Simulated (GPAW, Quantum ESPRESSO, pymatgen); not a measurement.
**WSe2: a ladder of relaxations against experiment**

The experiment: a structure determination of WSe2 (doi:10.1016/0022-4596(87)90057-0, 1987; from the Crystallography Open Database) gives coordinates of symmetry P6_3/mmc and, in the standard setting, a = 3.2820 Å, c = 12.9600 Å; the temperature isn't stated. Of 1 other database entry left by a screen for date, conditions and known doubts (one for each paper, copies merged, outliers from papers on other subjects dropped), 1 agrees within 0.3 % on the edges; its volume differs by +0.6 %. The calculations give a static lattice, without the thermal and zero-point expansion that the measured cell holds, so a cell somewhat smaller than measured can be the better one. The base settings aren't converged: a higher cutoff moves the PBE volume by +5.5 %. How near does each level of theory come, and at what cost?

Main program and level: Quantum ESPRESSO 7.5; plane-wave DFT, scalar-relativistic, without spin-orbit coupling; levels PBE, PBEsol, LDA, vdW-DF-cx, rev-vdW-DF2 and PBE-D3(BJ), program as each step says.

### Step 1. Set-up

It takes space group P6_3/mmc (No. 194, hexagonal). Conventional cell: a = 3.282 Å, b = 3.282 Å, c = 12.960 Å, α = 90.00°, β = 90.00°, γ = 120.00°. Nearest to W lie 6 Se at 2.53 Å. Se has 3 W at 2.53 Å nearest. Farther neighbours and most contacts between anions are not listed.

As a file:

```cif
data_structure
_symmetry_space_group_name_H-M 'P6_3/mmc'
_symmetry_Int_Tables_number 194
_cell_length_a 3.2820
_cell_length_b 3.2820
_cell_length_c 12.9600
_cell_angle_alpha 90.000
_cell_angle_beta 90.000
_cell_angle_gamma 120.000
_cell_volume 120.90
loop_
_atom_site_label
_atom_site_type_symbol
_atom_site_symmetry_multiplicity
_atom_site_Wyckoff_symbol
_atom_site_fract_x
_atom_site_fract_y
_atom_site_fract_z
_atom_site_occupancy
W1 W 2 c 0.33333 0.66667 0.25000 1
Se1 Se 4 f 0.33333 0.66667 0.62110 1
```

### Step 2. PBE, the base run (Quantum ESPRESSO, GBRV 1.5 ultrasoft)

PBE is the base level; it sets the cell against which the other runs are read. The cutoff is 544 eV.

pw.in reads:

```
&control
  calculation = 'vc-relax'
  pseudo_dir = './'
  outdir = './tmp'
  disk_io = 'none'
  tstress = .true.
  tprnfor = .true.
  forc_conv_thr = 3.89e-04
  etot_conv_thr = 1.0e-4
  nstep = 60
/
&system
  ibrav = 0
  nat = 6
  ntyp = 2
  ecutwfc = 40
  ecutrho = 240
  occupations = 'smearing'
  smearing = 'fd'
  degauss = 0.00367
/
&electrons
  conv_thr = 3.0e-08
  mixing_beta = 0.4
  electron_maxstep = 120
/
&ions
/
&cell
  press_conv_thr = 0.15
/
ATOMIC_SPECIES
  W 183.840 w_pbe_v1.2.uspp.F.UPF
  Se 78.971 se_pbe_v1.uspp.F.UPF
CELL_PARAMETERS angstrom
  3.28200000 0.00000000 0.00000000
  -1.64100000 2.84229538 0.00000000
  0.00000000 0.00000000 12.96000000
ATOMIC_POSITIONS crystal
  W 0.33333333 0.66666667 0.25000000
  W 0.66666667 0.33333333 0.75000000
  Se 0.33333333 0.66666667 0.62110000
  Se 0.66666667 0.33333333 0.12110000
  Se 0.33333333 0.66666667 0.87890000
  Se 0.66666667 0.33333333 0.37890000
K_POINTS automatic
  9 9 2 0 0 0
```

On the command line:

```console
OMP_NUM_THREADS=1 mpirun -n 4 pw.x -nk 4 -in pw.in > pw.x.log
```

Output:

```text
Program PWSCF v.7.5 starts

     This program is part of the open-source Quantum ESPRESSO suite
     for quantum simulation of materials; please cite
         "P. Giannozzi et al., J. Phys.:Condens. Matter 21 395502 (2009);
         "P. Giannozzi et al., J. Phys.:Condens. Matter 29 465901 (2017);
         "P. Giannozzi et al., J. Chem. Phys. 152 154105 (2020);
          URL
     in publications or presentations arising from this work. More details at

     Parallel version (MPI & OpenMP), running on       4 processor cores
     Number of MPI processes:                 4
     Threads/MPI process:                     1

     MPI processes distributed on     1 nodes
     105904 MiB available memory on the printing compute node when the environment starts

     Current dimensions of program PWSCF are:
     Max number of different atomic species (ntypx) = 10
     Max number of k-points (npk) =  40000
     Max angular momentum in pseudopotentials (lmaxx) =  4
     Message from routine setup:
     using ibrav=0 with symmetry is DISCOURAGED, use correct ibrav instead

     K-points division:     npool     =       4
     Subspace diagonalization in iterative solution of the eigenvalue problem:
     a serial algorithm will be used

     G-vector sticks info
     --------------------
     sticks:   dense  smooth     PW     G-vecs:    dense   smooth      PW
     Sum         649     421    121                51313    27999    4663

     Using Slab Decomposition

     bravais-lattice index     =            0
     lattice parameter (alat)  =       6.2021  a.u.
     unit-cell volume          =     815.8483 (a.u.)^3
     number of atoms/cell      =            6
     number of atomic types    =            2
     number of electrons       =        52.00
     number of Kohn-Sham states=           31
     kinetic-energy cutoff     =      40.0000  Ry
     charge density cutoff     =     240.0000  Ry
     scf convergence threshold =      3.0E-08
     mixing beta               =       0.4000
     number of iterations used =            8  plain     mixing
     energy convergence thresh.=      1.0E-04
     force convergence thresh. =      3.9E-04
     press convergence thresh. =      1.5E-01
     Exchange-correlation= SLA  PW   PBE  PBE
                           (   1   4   3   4   0   0   0)
     nstep                     =           60

     celldm(1)=   6.202081  celldm(2)=   0.000000  celldm(3)=   0.000000
     celldm(4)=   0.000000  celldm(5)=   0.000000  celldm(6)=   0.000000

     crystal axes: (cart. coord. in units of alat)
               a(1) = (   1.000000   0.000000   0.000000 )
               a(2) = (  -0.500000   0.866025   0.000000 )
               a(3) = (   0.000000   0.000000   3.948812 )

     reciprocal axes: (cart. coord. in units 2 pi/alat)
               b(1) = (  1.000000  0.577350 -0.000000 )
               b(2) = (  0.000000  1.154701  0.000000 )
               b(3) = (  0.000000 -0.000000  0.253241 )

     PseudoPot. # 1 for W  read from file:
     ./w_pbe_v1.2.uspp.F.UPF
     Pseudo is Ultrasoft + core correction, Zval = 14.0
     Generated by new atomic code, or converted to UPF format
     Using radial grid of  923 points,  8 beta functions with:
                l(1) =   0
                l(2) =   0
                l(3) =   0
                l(4) =   1
                l(5) =   1
                l(6) =   2
                l(7) =   2
                l(8) =   3
     Q(r) pseudized with  6 coefficients,  rinner =    1.350   1.350   1.350
                                                       1.350   1.350   1.350
                                                       1.350

     PseudoPot. # 2 for Se read from file:
     ./se_pbe_v1.uspp.F.UPF
     Pseudo is Ultrasoft + core correction, Zval =  6.0
     Generated by new atomic code, or converted to UPF format
     Using radial grid of  877 points,  6 beta functions with:
                l(1) =   0
                l(2) =   0
[...]
Q(r) pseudized with  8 coefficients,  rinner =    1.300   1.300   1.300
                                                       1.300   1.300

     atomic species   valence    mass     pseudopotential
     W                14.00   183.84000     W ( 1.00)
     Se                6.00    78.97100     Se( 1.00)

     24 Sym. Ops., with inversion, found (12 have fractional translation)

   Cartesian axes

     site n.     atom                  positions (alat units)
         1        W      tau(   1) = (  -0.0000000   0.5773503   0.9872029  )
         2        W      tau(   2) = (   0.5000000   0.2886751   2.9616088  )
         3        Se     tau(   3) = (  -0.0000000   0.5773503   2.4526069  )
         4        Se     tau(   4) = (   0.5000000   0.2886751   0.4782011  )
         5        Se     tau(   5) = (  -0.0000000   0.5773503   3.4706106  )
         6        Se     tau(   6) = (   0.5000000   0.2886751   1.4962048  )

     number of k points=    24  Fermi-Dirac smearing, width (Ry)=  0.0037
     [... k-point list left out ...]

     Dense  grid:    51313 G-vectors     FFT dimensions: (  32,  32, 128)

     Smooth grid:    27999 G-vectors     FFT dimensions: (  25,  25, 100)

     Estimated max dynamical RAM per process >     141.37 MB

[...]
./w_pbe_v1.2.uspp.F.UPF
     Pseudo is Ultrasoft + core correction, Zval = 14.0
     Generated by new atomic code, or converted to UPF format
     Using radial grid of  923 points,  8 beta functions with:
[...]
Q(r) pseudized with  6 coefficients,  rinner =    1.350   1.350   1.350
                                                       1.350   1.350   1.350
                                                       1.350

     PseudoPot. # 2 for Se read from file:
     ./se_pbe_v1.uspp.F.UPF
     Pseudo is Ultrasoft + core correction, Zval =  6.0
     Generated by new atomic code, or converted to UPF format
     Using radial grid of  877 points,  6 beta functions with:
[...]
l(2) =   0
                l(3) =   1
                l(4) =   1
                l(5) =   2
                l(6) =   2
     Q(r) pseudized with  8 coefficients,  rinner =    1.300   1.300   1.300
                                                       1.300   1.300

     atomic species   valence    mass     pseudopotential
     W                14.00   183.84000     W ( 1.00)
     Se                6.00    78.97100     Se( 1.00)

     24 Sym. Ops., with inversion, found (12 have fractional translation)

   Cartesian axes

     site n.     atom                  positions (alat units)
         1        W      tau(   1) = (  -0.0000000   0.5823389   1.0328670  )
         2        W      tau(   2) = (   0.5043202   0.2911694   3.0986009  )
         3        Se     tau(   3) = (  -0.0000000   0.5823389   2.5862558  )
         4        Se     tau(   4) = (   0.5043202   0.2911694   0.5205218  )
         5        Se     tau(   5) = (  -0.0000000   0.5823389   3.6109460  )
         6        Se     tau(   6) = (   0.5043202   0.2911694   1.5452121  )

     number of k points=    24  Fermi-Dirac smearing, width (Ry)=  0.0037
     [... k-point list left out ...]

     Dense  grid:    54559 G-vectors     FFT dimensions: (  32,  32, 128)

     Smooth grid:    29791 G-vectors     FFT dimensions: (  25,  25, 108)

     Estimated max dynamical RAM per process >     149.79 MB

     Estimated total dynamical RAM >     559.20 MB

     Initial potential from superposition of free atoms

     starting charge      51.7990, renormalised to      52.0000

[...]
Starting wfcs are   42 randomized atomic wfcs

[...]
per-process dynamical memory:    66.0 Mb

     Self-consistent Calculation

[...]
c_bands:  5 eigenvalues not converged
     c_bands:  2 eigenvalues not converged
     c_bands:  2 eigenvalues not converged
     c_bands:  1 eigenvalues not converged
[...]
total energy              =    -492.92744606 Ry
[...]
iteration #  9     ecut=    40.00 Ry     beta= 0.40
     Davidson diagonalization with overlap
     ethr =  3.22E-09,  avg # of iterations =  4.3

[...]
total cpu time spent up to now is      166.2 secs

     total energy              =    -492.92744692 Ry
     estimated scf accuracy    <       0.00000081 Ry

     iteration # 10     ecut=    40.00 Ry     beta= 0.40
     Davidson diagonalization with overlap
     ethr =  1.55E-09,  avg # of iterations =  2.1

[...]
total cpu time spent up to now is      167.3 secs

     total energy              =    -492.92744702 Ry
     estimated scf accuracy    <       0.00000003 Ry

     iteration # 11     ecut=    40.00 Ry     beta= 0.40
     Davidson diagonalization with overlap
     ethr =  5.81E-11,  avg # of iterations =  6.3

     negative rho (up, down):  1.364E-01 0.000E+00

     total cpu time spent up to now is      169.7 secs

     total energy              =    -492.92744707 Ry
     estimated scf accuracy    <       0.00000001 Ry

     iteration # 12     ecut=    40.00 Ry     beta= 0.40
     Davidson diagonalization with overlap
     ethr =  2.23E-11,  avg # of iterations =  2.0

     negative rho (up, down):  1.364E-01 0.000E+00

     total cpu time spent up to now is      170.7 secs

     total energy              =    -492.92744708 Ry
     estimated scf accuracy    <          7.2E-10 Ry

     iteration # 13     ecut=    40.00 Ry     beta= 0.40
     Davidson diagonalization with overlap
     ethr =  1.39E-12,  avg # of iterations =  4.5

     negative rho (up, down):  1.364E-01 0.000E+00

     total cpu time spent up to now is      172.4 secs

     End of self-consistent calculation
     [... eigenvalues left out ...]
     the Fermi energy is    10.6488 ev

!    total energy              =    -492.92744708 Ry
     estimated scf accuracy    <          2.0E-10 Ry
     smearing contrib. (-TS)   =      -0.00000002 Ry
     internal energy E=F+TS    =    -492.92744705 Ry

     The total energy is F=E-TS. E is the sum of the following terms:
     one-electron contribution =    -189.53625384 Ry
     hartree contribution      =     114.52747178 Ry
     xc contribution           =    -201.41706544 Ry
     ewald contribution        =    -216.50159956 Ry

     convergence has been achieved in  13 iterations

     negative rho (up, down):  1.364E-01 0.000E+00

     Forces acting on atoms (cartesian axes, Ry/au):

[...]
atom    2 type  1   force =     0.00000000   -0.00000000   -0.00000000
     atom    3 type  2   force =     0.00000000    0.00000000    0.00016143
     atom    4 type  2   force =    -0.00000000   -0.00000000    0.00016143
     atom    5 type  2   force =    -0.00000000    0.00000000   -0.00016143
     atom    6 type  2   force =    -0.00000000   -0.00000000   -0.00016143

     Total force =     0.000323     Total SCF correction =     0.000025

     Computing stress (Cartesian axis) and pressure

     negative rho (up, down):  1.364E-01 0.000E+00
          total   stress  (Ry/bohr**3)                   (kbar)     P=        0.55
   0.00000248  -0.00000000  -0.00000000            0.36       -0.00       -0.00
  -0.00000000   0.00000248  -0.00000000           -0.00        0.36       -0.00
  -0.00000000  -0.00000000   0.00000632           -0.00       -0.00        0.93

     Message from routine punch:
     Nothing written, as per user request (disk_io='none')

     [... timings left out ...]
=------------------------------------------------------------------------------=
   JOB DONE.
=------------------------------------------------------------------------------=
```

Wall time 2.9 min (4 MPI ranks of Arm Neoverse V2, shared host); peak memory 0.73 GiB; 12 min of CPU time.

The steps of the relaxation:

| step | energy less that of the first step (eV) | largest force (eV/Å) | volume (Å³) |
| --- | --- | --- | --- |
| 1 | 0.0000 | 0.3019 | 120.90 |
| 2 | -0.0331 | 0.1514 | 123.26 |
| 3 | -0.0357 | 0.1436 | 123.64 |
| 4 | -0.0382 | 0.1234 | 124.01 |
| 5 | -0.0412 | 0.0945 | 124.51 |
| 6 | -0.0443 | 0.0604 | 125.15 |
| 7 | -0.0474 | 0.0234 | 125.94 |
| 8 | -0.0503 | 0.0142 | 126.93 |
| 9 | -0.0530 | 0.0407 | 128.01 |
| 10 | -0.0551 | 0.0391 | 128.75 |
| 11 | -0.0563 | 0.0161 | 128.99 |
| 12 | -0.0564 | 0.0026 | 128.82 |
| 13 | -0.0564 | 0.0004 | 128.68 |
| 14 | -0.1071 | 0.0042 | 128.68 |

| conventional cell, symmetrised | before | after | change |
| --- | --- | --- | --- |
| a (Å) | 3.282 | 3.310 | +0.9 % |
| b (Å) | 3.282 | 3.310 | +0.9 % |
| c (Å) | 12.960 | 13.559 | +4.6 % |
| volume (Å³/atom) | 20.15 | 21.45 | +6.4 % |

The atoms that moved most (Å, as changes of fractional coordinates times the final cell):

| atom | dx | dy | dz | length |
| --- | --- | --- | --- | --- |
| Se3 | 0.000 | 0.000 | 0.066 | 0.066 |
| Se5 | 0.000 | 0.000 | -0.066 | 0.066 |
| Se6 | 0.000 | 0.000 | -0.066 | 0.066 |
| Se4 | 0.000 | 0.000 | 0.066 | 0.066 |

Final coordinates:

```cif
data_structure
_symmetry_space_group_name_H-M 'P 1'
_symmetry_Int_Tables_number 1
_cell_length_a 3.3104
_cell_length_b 3.3104
_cell_length_c 13.5595
_cell_angle_alpha 90.000
_cell_angle_beta 90.000
_cell_angle_gamma 120.000
_cell_volume 128.68
loop_
_atom_site_label
_atom_site_type_symbol
_atom_site_fract_x
_atom_site_fract_y
_atom_site_fract_z
_atom_site_occupancy
W1 W 0.33333 0.66667 0.25000 1
W2 W 0.66667 0.33333 0.75000 1
Se3 Se 0.33333 0.66667 0.62599 1
Se4 Se 0.66667 0.33333 0.12599 1
Se5 Se 0.33333 0.66667 0.87401 1
Se6 Se 0.66667 0.33333 0.37401 1
```

Quantum ESPRESSO ends a cell relaxation with one calculation on a basis chosen anew, whose energy isn't comparable with those of the walk. The program keeps the symmetry of the start, so no distortion to lower symmetry was tested.

Conventional cell: a = 3.3104 Å (+0.86 %), c = 13.5595 Å (+4.63 %); volume 21.447 Å³ an atom.

PBE: volume error +6.4 %.

### Step 3. PBEsol

PBEsol was built with lattice constants of solids in mind.

pw.in: that of step 2 with these lines changed.

```diff
@@ -32,4 +32,4 @@
 ATOMIC_SPECIES
-  W 183.840 w_pbe_v1.2.uspp.F.UPF
-  Se 78.971 se_pbe_v1.uspp.F.UPF
+  W 183.840 w_pbesol_v1.2.uspp.F.UPF
+  Se 78.971 se_pbesol_v1.uspp.F.UPF
 CELL_PARAMETERS angstrom
```

Output:

```text
[banner, memory and clock lines left out]
Program PWSCF v.7.5 starts

          URL

     Message from routine setup:
     using ibrav=0 with symmetry is DISCOURAGED, use correct ibrav instead

     G-vector sticks info

     bravais-lattice index     =            0
     lattice parameter (alat)  =       6.2021  a.u.
     unit-cell volume          =     815.8483 (a.u.)^3
     number of atoms/cell      =            6
[...]
Computing stress (Cartesian axis) and pressure

     negative rho (up, down):  1.330E-01 0.000E+00
          total   stress  (Ry/bohr**3)                   (kbar)     P=       -0.33
[...]
-0.00000000  -0.00000232  -0.00000000           -0.00       -0.34       -0.00
  -0.00000000  -0.00000000  -0.00000210           -0.00       -0.00       -0.31

     Message from routine punch:
     Nothing written, as per user request (disk_io='none')

     [... timings left out ...]
[key lines of the parts left out:]
!    total energy              =    -491.55751384 Ry
the Fermi energy is    11.7489 ev
convergence has been achieved in  13 iterations
```

Run time: 2.4 min. Hardware: 4 MPI ranks; peak memory 0.73 GiB.

Conventional cell: a = 3.2613 Å (-0.63 %), c = 12.8935 Å (-0.51 %); volume 19.794 Å³ an atom.

PBEsol: volume error -1.8 %, against +6.4 % for PBE; the edges move by 4.91 % at most.

### Step 4. LDA

The local density approximation comes next; it usually gives cells that are too small.

pw.in: that of step 3 with these lines changed.

```diff
@@ -32,4 +32,4 @@
 ATOMIC_SPECIES
-  W 183.840 w_pbesol_v1.2.uspp.F.UPF
-  Se 78.971 se_pbesol_v1.uspp.F.UPF
+  W 183.840 w_lda_v1.2.uspp.F.UPF
+  Se 78.971 se_lda_v1.uspp.F.UPF
 CELL_PARAMETERS angstrom
```

Output:

```text
[banner, memory and clock lines left out]
Program PWSCF v.7.5 starts

          URL

     Message from routine setup:
     using ibrav=0 with symmetry is DISCOURAGED, use correct ibrav instead

     G-vector sticks info

     bravais-lattice index     =            0
     lattice parameter (alat)  =       6.2021  a.u.
     unit-cell volume          =     815.8483 (a.u.)^3
     number of atoms/cell      =            6
[...]
Computing stress (Cartesian axis) and pressure

     negative rho (up, down):  1.310E-01 0.000E+00
          total   stress  (Ry/bohr**3)                   (kbar)     P=       -1.09
[...]
-0.00000000  -0.00000621  -0.00000000           -0.00       -0.91       -0.00
  -0.00000000   0.00000000  -0.00000977           -0.00        0.00       -1.44

     Message from routine punch:
     Nothing written, as per user request (disk_io='none')

     [... timings left out ...]
[key lines of the parts left out:]
!    total energy              =    -491.47860570 Ry
the Fermi energy is    12.1065 ev
convergence has been achieved in  12 iterations
```

Wall time 2.4 min (4 MPI ranks); peak memory 0.73 GiB.

Conventional cell: a = 3.2415 Å (-1.24 %), c = 12.6394 Å (-2.47 %); volume 19.168 Å³ an atom.

LDA: volume error -4.9 %, against +6.4 % for PBE; the edges move by 6.79 % at most.

(Continued in part 2 of 2.)

[Logs are printed without paths, hosts, clocks, repeated set-up lines and the standing remarks that a program may print on its own settings, such as how far it seeks lower states.]

[Hosts, paths, dates, database ids (printed as entryN), source tags and the programs' standing remarks are cut or masked in the printed files.]

[Quantum ESPRESSO's closing line is left out.]
